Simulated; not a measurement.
# Inequivalent k-points of a 3×3×3 mesh for zinc-blende AlAs

## Problem

A ground-state calculation for a crystal solves the electronic problem once for each inequivalent k-point, so its cost is nearly proportional to their number. For zinc-blende AlAs, with two atoms in the primitive cell, the Brillouin zone is sampled on a Γ-centred mesh with the divisions below. The crystal is non-magnetic and has no inversion centre.

| quantity | symbol | value | unit | origin |
| --- | --- | --- | --- | --- |
| divisions along reciprocal vector 1 | $n_1$ | 3 | – | setting of the run |
| divisions along reciprocal vector 2 | $n_2$ | 3 | – | setting of the run |
| divisions along reciprocal vector 3 | $n_3$ | 3 | – | setting of the run |
| order of the point group | $∣P∣$ | 24 | – | from the space group |
| order of the group acting on k (point group with k → −k added) | $∣G∣$ | 48 | – | from the space group |
| mesh points with k ≡ −k | $F(I)$ | 1 | – | 2 for each even division and 1 for each odd one, multiplied |

(a) Estimate the number of inequivalent k-points by dividing the mesh by the order of the symmetry group. What can this estimate tell?

(b) Find the exact number by counting the mesh points that each operation leaves in place.

(c) How much work does symmetry save, and what part of that is due to time reversal?

(d) An atom is displaced so that no point operation except the identity survives. How many k-points are needed then?

## Equal energies and the rough division

A point operation $R$ of the crystal gives $E_n(R\mathbf k)=E_n(\mathbf k)$. Time reversal gives $E_n(-\mathbf k)=E_n(\mathbf k)$, which adds inversion in k-space and doubles the group from 24 to 48 operations. Points that differ by a reciprocal-lattice vector are the same point.

The mesh holds

$$N=n_1n_2n_3=3\times3\times3=27$$

points. No point has more than $|G|$ distinct images, so the number of inequivalent points is at least

$$\frac{N}{|G|}=\frac{27}{48}\approx0.562.$$

Since Γ alone already makes one, this bound says nothing useful here. The division supposes that every point has 48 images, which fails for points on axes and mirror planes.

## Fixed points of each operation

Count the pairs $(R,\mathbf k)$ for which $R\mathbf k$ equals $\mathbf k$ modulo a reciprocal-lattice vector. Taken by operations, their number is $\sum_R F(R)$. Taken by points, a set of $s$ equivalent points has $|G|/s$ such operations for each member, hence $|G|$ pairs in all. This gives Burnside's lemma:

$$N_{irr}=\frac{1}{|G|}\sum_R F(R).$$

The fixed points are easy to find in Cartesian components. Write $\mathbf k=(2\pi/a)(x,y,z)/3$, with $a$ the cubic lattice constant. On the mesh, $x,y,z$ are integers, all even or all odd, and two points are the same exactly when their components agree modulo 3. Each point is therefore labelled by three residues, each 0, 1 or −1, and the operations of $G$ permute these residues and change their signs.

The mirror $x\leftrightarrow y$, for example, requires $x=y$ and leaves $z$ free, which makes 9 points. A threefold rotation requires $x=y=z$, which makes 3. Inversion requires all residues to vanish, which leaves Γ.

operations of G on this mesh, gathered by kind and by the number of mesh points that each leaves in place (from the rotation matrices in the basis of the cell: F counts the solutions of (Rᵀ − 1)k = integer vector on the mesh):

| kind of operation | number of operations | fixed points F of each | product |
| --- | --- | --- | --- |
| identity | 1 | 27 | 27 |
| mirror | 9 | 9 | 81 |
| fourfold rotation | 6 | 3 | 18 |
| threefold rotation | 8 | 3 | 24 |
| twofold rotation | 9 | 3 | 27 |
| fourfold rotoinversion | 6 | 1 | 6 |
| inversion | 1 | 1 | 1 |
| threefold rotoinversion | 8 | 1 | 8 |

Adding the last column gives

$$\sum_R F(R)=192,\qquad N_{irr}=\frac{192}{48}=4.$$

The residues confirm this directly. Because $G$ contains all permutations and all sign changes, only the number of non-zero residues distinguishes the sets:

- none: Γ, 1 point;
- one: 6 points on the lines Γ–X;
- two: 12 points on the lines Γ–K;
- three: 8 points on the lines Γ–L.

These sets exhaust the mesh, and their sizes are the weights in a sum over the zone. No set comes near 48 members. The rough division keeps only the identity's 27 in the Burnside sum and drops the other 165, of which the mirrors supply 81.

## The saving and the part of time reversal

Against the full mesh the saving is

$$\frac{N}{N_{irr}}=\frac{27}{4}=6.75,$$

and the share of the ideal factor $|G|$ that is reached is

$$\eta=\frac{6.75}{48}\approx0.14.$$

Time reversal contributes little of this. The point group of AlAs by itself permutes the residues but changes their signs only in pairs. The product of three non-zero signs is then conserved, and the 8 points on Γ–L split into two sets of 4. The other sets stay whole: where a residue is zero, its sign can be changed at no cost. Without time reversal there would be 5 inequivalent points, so doubling the group removes just one.

## A displaced atom

With only the identity and $\mathbf k\to-\mathbf k$ left, Burnside's lemma gives

$$N_{TR}=\frac{N+F(I)}{2}=\frac{27+1}{2}=14.$$

The displacement makes the run about 3.5 times as costly. If the equality of $\mathbf k$ and $-\mathbf k$ is lost as well, as it can be with magnetic order and spin-orbit coupling together, all 27 points are needed.

## Comparison with the program's reduction

The reference is the number of k-points to which the unnamed program reduced this mesh in a density-functional run with the PBE functional. The starting structure came from the Crystallography Open Database.

| quantity | by hand | reference | unit | hand value less reference |
| --- | --- | --- | --- | --- |
| irreducible k-points, against the number that the program reduced the mesh to | 4 | 4 (a) | – | 0 |
| rough estimate, against the same number | 0.562 | 4 (a) | – | −3.44 (factor 0.14) |

(a) Full calculation: unnamed code, DFT, PBE, plane-wave PAW, default files, scalar-relativistic, ground state.

The exact count agrees. This tests the symmetry bookkeeping, not the electronic energies, since the functional and the cutoff do not enter. It does show that the program used time reversal, because the point group alone would have given 5. The rough division is too low by the factor already found as $\eta$.

The count holds for a mesh that $G$ maps onto itself. Unequal divisions or a shifted origin can break this condition, and the fixed points must then be counted afresh for the operations that remain.

## The next calculation

The next step is a Γ-centred 6×6×6 mesh, which contains every point used here and adds X. The number of inequivalent points would rise. So would the saving factor, because the identity's term grows as $N$ while each mirror fixes only of the order of $N^{2/3}$ points.

The added points matter for AlAs, whose gap is indirect, with the conduction-band minimum at or near X. The 3×3×3 mesh stops two thirds of the way from Γ to X. For a given potential, the gap read from the mesh points can therefore only fall or stay the same on the denser mesh. The sign of the change in total energy is not fixed by such an argument.

Measured cost: 0.36 s on 4 threads of Arm Neoverse V1, shared host (SCF, PBE, AlAs, 2 atoms, k-mesh 3×3×3, cutoff 420 eV).
